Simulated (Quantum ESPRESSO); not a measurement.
Consider SnP (Fm-3m).

```xyz
2
Lattice="0.0000 2.7793 2.7793 2.7793 0.0000 2.7793 2.7793 2.7793 0.0000" Properties=species:S:1:pos:R:3 pbc="T T T"
Sn    2.7793    2.7793    2.7793
P     0.0000    0.0000    0.0000
```

Absorber: atom 2, with 6 Sn at 2.78 Å (octahedral, site symmetry m-3m). Method: Quantum ESPRESSO XSpectra, LDA, excited-electron core hole (neutral cell), 8-atom cell with 5.6 Å between holes, 6×6×6 k points, dipole transitions, Lorentzian half width 0.3 eV up to 4 eV, rising linearly to 2.5 eV at 25 eV.

Question: Where do the maxima of the P L₃ edge fall?

Main maxima up to 24 eV above the zero (height): 0.4 eV (0.95), 3.1 eV (0.84), 4.6 eV (0.88), 16.0 eV (1.44) and 23.8 eV (1.74). At an L edge the dipole rule allows s and d final states: the first features are the absorber's empty s states, and d weight takes over some eV higher. The total-energy difference is 129.28 eV. Two terms are added: -0.90 eV, since the hole is spin-paired here and a spin-polarised one costs that much less in the free atom (computed apart); −0.29 eV, a third of the tabulated L₂–L₃ splitting, since the scalar-relativistic hole is their mean. The photon energy is then 128.09 eV. The functional leaves an error of a few eV in such absolute values.

The P L₃ spectrum (energy from the energy zero of the input (xe0, at the border of filled and empty states); intensity scaled to a mean of 1 over the first 20 eV; the points at xe0, where the cut of filled states can leave a spike, are interpolated):

```
E (eV)  intensity
  -2.0       0.04
  -1.0       0.08
   0.0       0.54
   1.0       0.60
   2.0       0.36
   3.0       0.84
   4.0       0.81
   5.0       0.80
   6.0       0.68
   7.0       0.75
   8.0       0.77
   9.0       0.77
  10.0       0.88
  11.0       0.98
  12.0       1.11
  13.0       1.18
  14.0       1.23
  15.0       1.36
  16.0       1.44
  17.0       1.42
  18.0       1.41
  19.0       1.44
  20.0       1.52
  21.0       1.59
  22.0       1.66
  23.0       1.72
  24.0       1.74
  25.0       1.71
  26.0       1.65
  27.0       1.58
  28.0       1.51
  29.0       1.45
  30.0       1.41
  31.0       1.39
  32.0       1.42
```

Only the L₃ part is meant: spin–orbit coupling of the core level isn't computed and the L₂ copy isn't added. The primitive cell holds an odd number of electrons, so a spin-paired run has to come out metallic; that is right for a metal, but some such compounds are magnetic or distorted insulators. The holes are only 5.6 Å apart, so the shape is probably not converged with cell size; no larger cell was run here. Lifetime broadening is put in by hand, and intensities beyond about 20 eV depend on it and on the partial waves. The structure is a computed Materials Project entry and may be a hypothetical form.

Wall times of the underlying runs (LDA, SnP, cutoff 47 Ry), on shared hosts:

| program | run | atoms | k-mesh | core hole | hardware | wall time |
| --- | --- | --- | --- | --- | --- | --- |
| Quantum ESPRESSO's pw.x | SCF | 2 | 8×8×8 | – | 4 MPI ranks of Intel Xeon Platinum 8259CL at 2.50GHz (Skylake/Cascade Lake) | 9.6 s |
| Quantum ESPRESSO's pw.x | SCF | 8 | 5×5×5 | XCH | 4 MPI ranks of Intel Xeon Platinum 8259CL at 2.50GHz (Skylake/Cascade Lake) | 51 s |
| Quantum ESPRESSO's xspectra.x | a stored spectrum broadened anew | 8 | 6×6×6 | XCH | 1 thread of Intel Xeon Platinum 8259CL at 2.50GHz (Skylake/Cascade Lake) | 13 s |

Each time is that of one step. Some steps read the files of earlier runs, which need not all be listed here.

[Banner, clock and machine lines of the logs are left out without a mark of their own.]

[Logs are printed without paths, hosts, clocks, repeated set-up lines and the standing remarks that a program may print on its own settings, such as how far it seeks lower states.]

[Hosts, paths, dates, database ids (printed as entryN), source tags and the programs' standing remarks are cut or masked in the printed files.]

[Lists of maxima count a maximum above −3 eV only where it reaches 4 % of the highest in the window and stands out from its surroundings by 2 % of it (1.5 % where it reaches 55 %); shoulders and weaker maxima are passed over, and of the rest the first, up to two pre-edge ones and the few strongest are named.]

[This study's Quantum ESPRESSO runs used version 7.5.]
